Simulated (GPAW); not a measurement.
An input for GPAW 26.7.0 (BiTeI (P3m1)):

```python
import json
import numpy as np
from gpaw.mpi import world
from gpaw.response.g0w0 import G0W0

gw = G0W0('full.gpw',
    filename='gw',
    kpts=[0, 2],
    bands=(12, 16),
    ecut=120,
    nbands=333,
    integrate_gamma='WS',
    ppa=True)
gw.calculate()
res = {mode: {k: v for k, v in r.items() if k != 'sigma_eskwn'}
       for mode, r in gw.all_results.items()}

if world.rank == 0:
    with open('result.json', 'w') as f:
        json.dump(res, f, default=lambda x: x.tolist())
```

```sh
mpirun -n 8 gpaw python run.py
```

The stored states that it reads are on a 3×3×4 mesh. It takes space group P3m1 (No. 156, trigonal). Conventional cell: a = 4.339 Å, b = 4.339 Å, c = 6.854 Å, α = 90.00°, β = 90.00°, γ = 120.00°. Nearest to Bi lie 3 Te at 2.98 Å and 3 I at 3.20 Å. Te has 3 Bi at 2.98 Å nearest. I has 3 Bi at 3.20 Å nearest. Farther neighbours and most contacts between anions are not listed.

**Question.** Estimate wall time and host memory on 8 MPI ranks of Arm Neoverse V2, shared host.

It took 1.7 min; on shared hardware allow 51 s to 3.4 min. Peak host memory was 4.3 GiB.

The screening grows as filled bands × empty bands × pairs of k points, times the square of the screening basis for the matrix.

[Paths, hosts, dates, memory and timing lines, banners, echoed tables and standing remarks are left out of the program output.]

[Logs are printed without paths, hosts, clocks, repeated set-up lines and the standing remarks that a program may print on its own settings, such as how far it seeks lower states.]

[Runs of the session that timed out or met a known fault of the program may be left out.]

[Hosts, paths, dates, database ids (printed as entryN), source tags and the programs' standing remarks are cut or masked in the printed files.]
